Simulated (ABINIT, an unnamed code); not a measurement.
# Ba2H6Os (Fm-3m): Bethe-Salpeter spectra with ABINIT, part 2 of 3

Wanted: excitons and ε₂ of Ba2H6Os (Fm-3m), with cost.

ABINIT 10.8.3 and the unnamed code; LDA and many-body steps on it, plane waves. Known limits of the many-body steps: not at the basis limit; no spin polarisation; d states lean on the start; no spin-orbit coupling; coarse k mesh; bindings not settled in the k mesh.

So far. Step 4 (Self-energy, 2×2×2 mesh, 85 bands, screening to 98 eV): The gap on the mesh goes from 1.78 eV to 2.58 eV, a correction of +0.80 eV. Step 5 (Excitons): The lowest state lies at 1.901 eV, 0.958 eV under the direct gap.

### Step 6. Triplet (no exchange term)

Level of this step: Bethe-Salpeter equation on LDA with a scissors shift, plane waves, norm-conserving pseudopotentials (ABINIT).

run.abi reads:

```
acell 3*1.0 Angstrom
rprim 
  -0.000000000000 4.046207840000 4.046207840000
  4.046207840000 -0.000000000000 4.046207840000
  4.046207840000 4.046207840000 -0.000000000000
ntypat 3
znucl 56 1 76
natom 9
typat 1 1 2 2 2 2 2 2 3
xred 
  0.750000000000 0.750000000000 0.750000000000
  0.250000000000 0.250000000000 0.250000000000
  0.785917090000 0.785917090000 0.214082910000
  0.214082910000 0.785917090000 0.214082910000
  0.785917090000 0.214082910000 0.214082910000
  0.214082910000 0.214082910000 0.785917090000
  0.785917090000 0.214082910000 0.785917090000
  0.214082910000 0.785917090000 0.785917090000
  0.000000000000 0.000000000000 0.000000000000
pp_dirpath "pseudos"
pseudos "Ba.upf, H.upf, Os.upf"
ecut 33
ngkpt 2 2 2
nshiftk 1
shiftk 0 0 0
kptopt 1
chksymbreak 0
istwfk *1
occopt 1
irdwfk 1
optdriver 99
bs_calctype 1
mbpt_sciss 0.801 eV
bs_loband 16
nband 29
bs_exchange_term 0
bs_coulomb_term 11
bs_coupling 0
bs_algorithm 1
bs_freq_mesh 0 7 0.05 eV
zcut 0.15 eV
ecuteps 3.6
ecutwfn 16.5
inclvkb 2
irdscr 1
indata_prefix "in"
outdata_prefix "out"
tmpdata_prefix "tmp"
```

On the command line:

```bash
$ OMP_NUM_THREADS=1 mpirun -n 4 abinit run.abi > log
```

Numbers of over 12 decimals in the logs are rounded to 6 here.

Log:

```text
.Version 10.8.3 of ABINIT. v10.8.2 released Aug 2026.

 Symmetries : space group Fm -3 m (#225); Bravais cF (face-center cubic)
[... echo of the input left out ...]
== DATASET  1 ==================================================================
-   mpi_nproc: 4, omp_nthreads: 1 (-1 if OMP is not activated)

--- !DatasetInfo
iteration_state: {dtset: 1, }
dimensions: {natom: 9, nkpt: 3, mband: 29, nsppol: 1, nspinor: 1, nspden: 1, mpw: 2884, }
cutoff_energies: {ecut:  16.5, pawecutdg:  -1.0, }
electrons: {nelect:   4.20000000E+01, charge:   0.00000000E+00, occopt:   1.00000000E+00, tsmear:   1.00000000E-02, }

 Exciton: Calculation of dielectric properties by solving the Bethe-Salpeter equation
 in frequency domain and reciprocal space on a transitions basis set.
 Based on a program developed by L. Reining, V. Olevano, F. Sottile,
 S. Albrecht, and G. Onida. Incorporated in ABINIT by M. Giantomassi.

.Using double precision arithmetic ; gwpc =  8

[... cell and pseudopotentials left out ...]
--------------------------------------------------------------------------------

 ==== K-mesh for the wavefunctions ====
 Number of points in the irreducible wedge :     3
[... list of points left out ...]
 Together with 48 symmetry operations and time-reversal symmetry
 yields     8 points in the full Brillouin Zone.

 ==== Q-mesh for the screening function ====
 Number of points in the irreducible wedge :     3
[... list of points left out ...]
 Together with 48 symmetry operations and time-reversal symmetry
 yields     8 points in the full Brillouin Zone.

 vcoul_init : cutoff-mode = AUXILIARY_FUNCTION
 q-points for optical limit:   1
     1)      0.000010    0.000020    0.000030
 setmesh: FFT mesh size selected  =    30x   30x   30
[...]
average of density, n =  0.046966
 r_s =    1.7194
 omega_plasma =   20.9048 [eV]

. Writing resonant excitonic Hamiltonian on file out_BSR; file size=   0.00 [Gb].
 Direct diagonalization of the resonant excitonic Hamiltonian, Matrix size= 384
. Using LAPACK sequential version.
 Excitonic eigenvalues in eV up to n=   32
   1.87484   1.95280   1.95281   2.09219   2.09230   2.11880   2.45558   2.45610
   2.47647   2.49104   2.49123   2.50479   2.52178   2.52195   2.52253   2.72875
   2.72896   2.74183   2.75719   2.78415   2.78427   2.88657   2.88929   2.88935
   2.93641   2.95694   2.98073   3.32202   3.32466   3.33739   3.33938   3.34417

 First excitonic eigenvalue=    1.87 [eV]
 Last  excitonic eigenvalue=    9.49 [eV]

 GW  direct gap       2.86  0.00 [eV]
 EXC direct gap       1.87  0.00 [eV]
 EXC binding energy   0.98  0.00 [eV]

 Excitonic eigenvalues up to the GW energy gap [eV]
  1 (  1.87  0.00)
  2 (  1.95  0.00)
  3 (  1.95  0.00)
[...]
20 (  2.78  0.00)
 21 (  2.78  0.00)

 Macroscopic dielectric function:
 omega [eV] <KS_RPA_nlf>  <GW_RPA_nlf>  <BSE>
   0.0000   3.7573   0.0000   3.3497   0.0000   4.0168   0.0000
   0.0500   3.7576   0.0023   3.3499   0.0013   4.0172   0.0029
   0.1000   3.7587   0.0045   3.3506   0.0025   4.0187   0.0058
[...]
0.4000   3.7814   0.0185   3.3632   0.0103   4.0477   0.0237
   0.4500   3.7879   0.0210   3.3669   0.0116   4.0561   0.0269

 Writing KS-RPA macroscopic dielectric function without local fields to file: out_RPA_NLF_MDF
 Writing GW-RPA macroscopic dielectric function without local fields to file: out_GW_NLF_MDF
 Writing EXC Macroscopic dielectric function to file: out_EXC_MDF

== END DATASET(S) ==============================================================
================================================================================

 -outvars: echo values of variables after computation  --------
           etotal      0.0000000000E+00
            nband          29
             nkpt           3
          spgroup         225
 [... the other variables as echoed above ...]

 Calculation completed.
```

The lowest triplet lies at 1.875 eV; without spin-orbit coupling triplets are dark, so no spectrum is read.

### Step 7. Beyond Tamm-Dancoff

Edit run.abi of step 6 so:

```diff
@@ -35,5 +35,5 @@
 nband 29
-bs_exchange_term 0
+bs_exchange_term 1
 bs_coulomb_term 11
-bs_coupling 0
+bs_coupling 1
 bs_algorithm 1
```

Log:

```text
.Version 10.8.3 of ABINIT. v10.8.2 released Aug 2026.

 Symmetries : space group Fm -3 m (#225); Bravais cF (face-center cubic)
[... echo of the input left out ...]
== DATASET  1 ==================================================================
-   mpi_nproc: 4, omp_nthreads: 1 (-1 if OMP is not activated)

--- !DatasetInfo
iteration_state: {dtset: 1, }
dimensions: {natom: 9, nkpt: 3, mband: 29, nsppol: 1, nspinor: 1, nspden: 1, mpw: 2884, }
cutoff_energies: {ecut:  16.5, pawecutdg:  -1.0, }
electrons: {nelect:   4.20000000E+01, charge:   0.00000000E+00, occopt:   1.00000000E+00, tsmear:   1.00000000E-02, }

 Exciton: Calculation of dielectric properties by solving the Bethe-Salpeter equation
 in frequency domain and reciprocal space on a transitions basis set.
 Based on a program developed by L. Reining, V. Olevano, F. Sottile,
 S. Albrecht, and G. Onida. Incorporated in ABINIT by M. Giantomassi.

.Using double precision arithmetic ; gwpc =  8

[... cell and pseudopotentials left out ...]
--------------------------------------------------------------------------------

 ==== K-mesh for the wavefunctions ====
 Number of points in the irreducible wedge :     3
[... list of points left out ...]
 Together with 48 symmetry operations and time-reversal symmetry
 yields     8 points in the full Brillouin Zone.

 ==== Q-mesh for the screening function ====
 Number of points in the irreducible wedge :     3
[... list of points left out ...]
 Together with 48 symmetry operations and time-reversal symmetry
 yields     8 points in the full Brillouin Zone.

 vcoul_init : cutoff-mode = AUXILIARY_FUNCTION
 q-points for optical limit:   1
     1)      0.000010    0.000020    0.000030
 setmesh: FFT mesh size selected  =    30x   30x   30
[...]
q = (  0.000000  0.000000  1.405195) [r.l.u.]
 q = (  0.000000  1.216934  1.216934) [r.l.u.]
 q = (  1.216934  0.000000  1.216934) [r.l.u.]
 q = (  1.216934  1.216934  0.000000) [r.l.u.]
 Number of electrons calculated from density =   41.9907; Expected =   42.0000
 average of density, n =  0.046966
 r_s =    1.7194
 omega_plasma =   20.9048 [eV]

. Writing resonant excitonic Hamiltonian on file out_BSR; file size=   0.00 [Gb].
. Writing coupling excitonic Hamiltonian on file out_BSC; file size=   0.00 [Gb].
. Direct diagonalization of the full excitonic Hamiltonian, Matrix size= 768
. Using LAPACK sequential version to solve FHv = ev with H positive definite.
 First excitonic eigenvalue:    1.90 [eV].
 Last  excitonic eigenvalue:    9.78 [eV].

 GW  direct gap       2.86  0.00 [eV]
 EXC direct gap       1.90  0.00 [eV]
 EXC binding energy   0.96  0.00 [eV]

 Excitonic eigenvalues up to the GW energy gap [eV]
385 (  1.90  0.00)
386 (  1.98  0.00)
387 (  1.98  0.00)
[...]
404 (  2.81  0.00)
405 (  2.81  0.00)

 Macroscopic dielectric function:
 omega [eV] <KS_RPA_nlf>  <GW_RPA_nlf>  <BSE>
   0.0000   3.7573   0.0000   3.3497   0.0000   3.4827  -0.0000
   0.0500   3.7576   0.0023   3.3499   0.0013   3.4830   0.0018
   0.1000   3.7587   0.0045   3.3506   0.0025   3.4839   0.0037
[...]
0.4000   3.7814   0.0185   3.3632   0.0103   3.5024   0.0150
   0.4500   3.7879   0.0210   3.3669   0.0116   3.5077   0.0170

 Writing KS-RPA macroscopic dielectric function without local fields to file: out_RPA_NLF_MDF
 Writing GW-RPA macroscopic dielectric function without local fields to file: out_GW_NLF_MDF
 Writing EXC Macroscopic dielectric function to file: out_EXC_MDF

== END DATASET(S) ==============================================================
================================================================================

 -outvars: echo values of variables after computation  --------
           etotal      0.0000000000E+00
            nband          29
             nkpt           3
          spgroup         225
 [... the other variables as echoed above ...]

 Calculation completed.
```

Numbers from this step:

- direct gap of the transition levels: 2.859 eV
- transitions in the window: 384
- lowest state: 1.9 eV
- binding of the lowest state below the direct gap: 0.9591 eV
- Coulomb term of one mesh cell: 0.8871 eV

The binding is 1.1 times the screened Coulomb term of one mesh cell (0.89 eV), so it is not shown settled.

The lowest state lies at 1.900 eV, 0.959 eV under the direct gap.

### Step 8. Dielectric constant by perturbation theory

This step: unnamed code; DFT, LDA, linear response to an electric field, plane waves, PAW.

ε∞ sets how strongly the crystal screens. Perturbation theory gives it with local fields and without a sum over empty bands.

input.yaml reads:

```yaml
crystal:
  lattice:
    - [0.0, 4.04620784, 4.04620784]
    - [4.04620784, 0.0, 4.04620784]
    - [4.04620784, 4.04620784, 0.0]
  atoms:
    - { symbol: Ba, position: [0.75, 0.75, 0.75] }
    - { symbol: Ba, position: [0.25, 0.25, 0.25] }
    - { symbol: H, position: [0.78591709, 0.78591709, 0.21408291] }
    - { symbol: H, position: [0.21408291, 0.78591709, 0.21408291] }
    - { symbol: H, position: [0.78591709, 0.21408291, 0.21408291] }
    - { symbol: H, position: [0.21408291, 0.21408291, 0.78591709] }
    - { symbol: H, position: [0.78591709, 0.21408291, 0.78591709] }
    - { symbol: H, position: [0.21408291, 0.78591709, 0.78591709] }
    - { symbol: Os, position: [0.0, 0.0, 0.0] }
kpoints:
  mp_grid: { grid: [6, 6, 6] }
hamiltonian:
  xc: lda
scf:
  occupations: { method: fixed }
dielectric: {}
```

On the command line:

```bash
$ dft run input.yaml --threads 4 --pin off --max-ram 7372MiB --backend cpu --events-out ev --progress --plain --runs-dir out
```

Log:

```text
Engine: dft, aarch64-unknown-linux-gnu
Pseudopotentials: kind: paw
Pseudopotential: Ba, paw, valence charge 10, recommended cutoff 420 eV (normal), Ba.paw
Pseudopotential: H, paw, valence charge 1, recommended cutoff 420 eV (normal), H.paw
Pseudopotential: Os, paw, valence charge 16, recommended cutoff 420 eV (normal), Os.paw
Functional definition: SPW92
  exchange = slater_x
  correlation = pw_c
[...]
site 5:
[...]
site 6:
[...]
site 7:
[...]
0.00000   -0.00000    0.00324
    site 8:
        -3.03444   -0.00000    0.00000
         0.00000   -3.03444   -0.00000
         0.00000    0.00000   -3.03444
  Z* charge neutrality: 1.869e-3 e pre-enforcement
  solved inside a basis spanned on kpoints, on 6×6×6 k-points, its susceptibility summed on 10×10×10: ε∞ is read to err by 1.3e-2, Z* by 1.8e-2 e (field_mesh: kpoints solves on kpoints); Z* is corrected for what the basis lacks
[key lines of the parts left out:]
SCF converged after 9 iterations
Free energy (F): -22776.535646 eV
Fermi energy:    6.996486 eV
```

Run time: 32 s. Hardware: 4 threads; peak memory 0.83 GiB.

The field response gives a mean ε∞ of 4.58, which the model screening below takes as its input.

### Step 9. Model screening

This step: ABINIT 10.8.3; Bethe-Salpeter equation on LDA with a scissors shift, plane waves, norm-conserving pseudopotentials.

Edit run.abi of step 7 so:

```diff
@@ -33,9 +33,9 @@
 mbpt_sciss 0.801 eV
-bs_loband 16
-nband 29
+bs_loband 14
+nband 31
 bs_exchange_term 1
-bs_coulomb_term 11
-bs_coupling 1
-bs_algorithm 1
-bs_freq_mesh 0 7 0.05 eV
+bs_coulomb_term 21
+bs_coupling 0
+bs_algorithm 2
+bs_freq_mesh 0 9 0.05 eV
 zcut 0.15 eV
@@ -44,3 +44,6 @@
 inclvkb 2
-irdscr 1
+mdf_epsinf 4.58
+irdden 1
+bs_haydock_niter 300
+bs_haydock_tol -0.02 0
 indata_prefix "in"
```

On the command line:

```bash
$ OMP_NUM_THREADS=1 mpirun -n 4 abinit run.abi > log
```

Log:

```text
.Version 10.8.3 of ABINIT. v10.8.2 released Aug 2026.

 Symmetries : space group Fm -3 m (#225); Bravais cF (face-center cubic)
[... echo of the input left out ...]
== DATASET  1 ==================================================================
-   mpi_nproc: 4, omp_nthreads: 1 (-1 if OMP is not activated)

--- !DatasetInfo
iteration_state: {dtset: 1, }
dimensions: {natom: 9, nkpt: 3, mband: 31, nsppol: 1, nspinor: 1, nspden: 1, mpw: 2884, }
cutoff_energies: {ecut:  16.5, pawecutdg:  -1.0, }
[...]
0.0500   4.2488   0.0024   3.7925   0.0014   4.1200   0.0020
   0.1000   4.2500   0.0048   3.7932   0.0027   4.1210   0.0040
[...]
0.4000   4.2741   0.0196   3.8069   0.0111   4.1412   0.0165
   0.4500   4.2810   0.0222   3.8108   0.0125   4.1470   0.0186

== END DATASET(S) ==============================================================
================================================================================

 -outvars: echo values of variables after computation  --------
           etotal      0.0000000000E+00
            nband          31
             nkpt           3
          spgroup         225
 [... the other variables as echoed above ...]

 Calculation completed.
```

Numbers from this step:

```
direct gap of the transition levels : 2.859 eV
transitions in the window           : 640
Coulomb term of one mesh cell       : 0.8756 eV
```

### Step 10. Empty states on the mesh, 4×4×4 mesh, 42 bands

This step: DFT, LDA, plane waves, norm-conserving pseudopotentials.

Edit run.abi of step 9 so:

```diff
@@ -22,28 +22,15 @@
 ecut 33
-ngkpt 2 2 2
+ngkpt 4 4 4
 nshiftk 1
-shiftk 0 0 0
-kptopt 1
+shiftk 0.11 0.21 0.31
+kptopt 3
 chksymbreak 0
+iscf -2
+irdden 1
 istwfk *1
-occopt 1
-irdwfk 1
-optdriver 99
-bs_calctype 1
-mbpt_sciss 0.801 eV
-bs_loband 14
-nband 31
-bs_exchange_term 1
-bs_coulomb_term 21
-bs_coupling 0
-bs_algorithm 2
-bs_freq_mesh 0 9 0.05 eV
-zcut 0.15 eV
-ecuteps 3.6
-ecutwfn 16.5
-inclvkb 2
-mdf_epsinf 4.58
-irdden 1
-bs_haydock_niter 300
-bs_haydock_tol -0.02 0
+nband 42
+nbdbuf 4
+tolwfr 1e-09
+nstep 60
+prtvol 0
 indata_prefix "in"
```

Log:

```text
.Version 10.8.3 of ABINIT. v10.8.2 released Aug 2026.

 Symmetries : space group Fm -3 m (#225); Bravais cF (face-center cubic)
[... echo of the input left out ...]
== DATASET  1 ==================================================================
-   mpi_nproc: 4, omp_nthreads: 1 (-1 if OMP is not activated)

--- !DatasetInfo
iteration_state: {dtset: 1, }
dimensions: {natom: 9, nkpt: 64, mband: 42, nsppol: 1, nspinor: 1, nspden: 1, mpw: 8116, }
cutoff_energies: {ecut:  33.0, pawecutdg:  -1.0, }
[...]
0.39502    0.39781    0.40842    0.41047    0.42247    0.42305    0.44715    0.45976
   0.46318    0.46837    0.47399    0.47494    0.47769    0.48133    0.48511    0.50008
   0.54585    0.57580
 prteigrs : prtvol=0 or 1, do not print more k-points.

== END DATASET(S) ==============================================================
================================================================================

 -outvars: echo values of variables after computation  --------
            nband          42
             nkpt          64
          spgroup         225
 [... the other variables as echoed above ...]

 Calculation completed.
```

Numbers from this step:

```
gap                                                           : 1.786 eV
k of the valence top                                          : 0.0275, 0.0525, 0.0775
k of the conduction bottom                                    : -0.4725, -0.4475, 0.0775
least direct gap                                              : 2.061 eV
k points computed                                             : 64
lowest point of the top converged band, above the valence top : 8.467 eV
```

On this mesh the gap is 1.786 eV.

### Step 11. Denser, shifted k mesh (4×4×4)

This step: Bethe-Salpeter equation on LDA with a scissors shift, plane waves, norm-conserving pseudopotentials.

Edit run.abi of step 10 so:

```diff
@@ -27,10 +27,23 @@
 chksymbreak 0
-iscf -2
+istwfk *1
+occopt 1
+irdwfk 1
+optdriver 99
+bs_calctype 1
+mbpt_sciss 0.801 eV
+bs_loband 14
+nband 32
+bs_exchange_term 1
+bs_coulomb_term 21
+bs_coupling 0
+bs_algorithm 2
+bs_freq_mesh 0 9 0.05 eV
+zcut 0.15 eV
+ecuteps 3
+ecutwfn 16.5
+inclvkb 2
+mdf_epsinf 4.58
 irdden 1
-istwfk *1
-nband 42
-nbdbuf 4
-tolwfr 1e-09
-nstep 60
-prtvol 0
+bs_haydock_niter 300
+bs_haydock_tol -0.02 0
 indata_prefix "in"
```

Log:

```text
.Version 10.8.3 of ABINIT. v10.8.2 released Aug 2026.

 Symmetries : space group Fm -3 m (#225); Bravais cF (face-center cubic)
[... echo of the input left out ...]
== DATASET  1 ==================================================================
-   mpi_nproc: 4, omp_nthreads: 1 (-1 if OMP is not activated)

--- !DatasetInfo
iteration_state: {dtset: 1, }
dimensions: {natom: 9, nkpt: 64, mband: 32, nsppol: 1, nspinor: 1, nspden: 1, mpw: 2870, }
cutoff_energies: {ecut:  16.5, pawecutdg:  -1.0, }
[...]
0.0500   4.1448   0.0020   3.7236   0.0012   4.0819   0.0018
   0.1000   4.1458   0.0041   3.7242   0.0024   4.0828   0.0036
[...]
0.4000   4.1663   0.0167   3.7363   0.0098   4.1010   0.0148
   0.4500   4.1722   0.0189   3.7398   0.0111   4.1062   0.0167

== END DATASET(S) ==============================================================
================================================================================

 -outvars: echo values of variables after computation  --------
           etotal      0.0000000000E+00
            nband          32
             nkpt          64
          spgroup         225
 [... the other variables as echoed above ...]

 Calculation completed.
```

Numbers from this step:

```
direct gap of the transition levels : 2.862 eV
transitions in the window           : 5632
Coulomb term of one mesh cell       : 0.4378 eV
```

The ε₂ has structure finer than the step of the table below, so its rows give means over 0.5 eV, whole bins alone (the curve runs from 0 to 9 eV). Peaks (eV: height): BSE 4.50: 5.79, 6.45: 6.40; no electron-hole interaction 5.55: 5.89, 7.80: 7.44; Kohn-Sham, no shift 4.75: 5.89, 7.00: 7.44.

Mean over the three Cartesian directions of q; broadening 0.15 eV; transition window only. Limits: finite bands, cutoff and mesh; no spin polarisation; d states lean on the start; no spin-orbit coupling; exciton not shown settled in the k mesh. Table of ε₂ by photon energy; means over each step:

| photon energy (eV) | BSE | no electron-hole interaction | Kohn-Sham, no shift |
| --- | --- | --- | --- |
| 0.5 | 0.0188 | 0.0124 | 0.0214 |
| 1.0 | 0.0412 | 0.0265 | 0.0482 |
| 1.5 | 0.0745 | 0.0449 | 0.0938 |
| 2.0 | 0.145 | 0.0735 | 0.260 |
| 2.5 | 0.542 | 0.137 | 0.934 |
| 3.0 | 1.18 | 0.475 | 1.26 |
| 3.5 | 1.44 | 1.13 | 1.90 |
| 4.0 | 3.15 | 1.49 | 3.59 |
| 4.5 | 5.51 | 2.36 | 4.97 |
| 5.0 | 5.48 | 4.25 | 5.15 |
| 5.5 | 5.01 | 5.38 | 4.84 |
| 6.0 | 5.44 | 4.95 | 4.23 |
| 6.5 | 6.18 | 4.46 | 5.25 |
| 7.0 | 6.07 | 4.51 | 6.94 |
| 7.5 | 4.61 | 6.13 | 5.03 |
| 8.0 | 2.80 | 6.37 | 3.14 |
| 8.5 | 1.84 | 4.20 | 2.73 |

(Part 2 of 3 ends here.)

[Paths, hosts, dates, memory and timing lines, banners, echoed tables and standing remarks are left out of the program output.]

[Logs are printed without paths, hosts, clocks, repeated set-up lines and the standing remarks that a program may print on its own settings, such as how far it seeks lower states.]

[Runs of the session that timed out or met a known fault of the program may be left out.]

[Hosts, paths, dates, database ids (printed as entryN), source tags and the programs' standing remarks are cut or masked in the printed files.]

[G0W0 gaps are taken among the corrected bands and points alone; a level outside them can change the order at an edge.]

[Where the unnamed code stands beside ABINIT at settings called matched, ABINIT's density can come from a denser mesh and the files from another edition; pairs whose starting gaps differed by over 0.03 eV were left out, so agreement reads better than it is.]
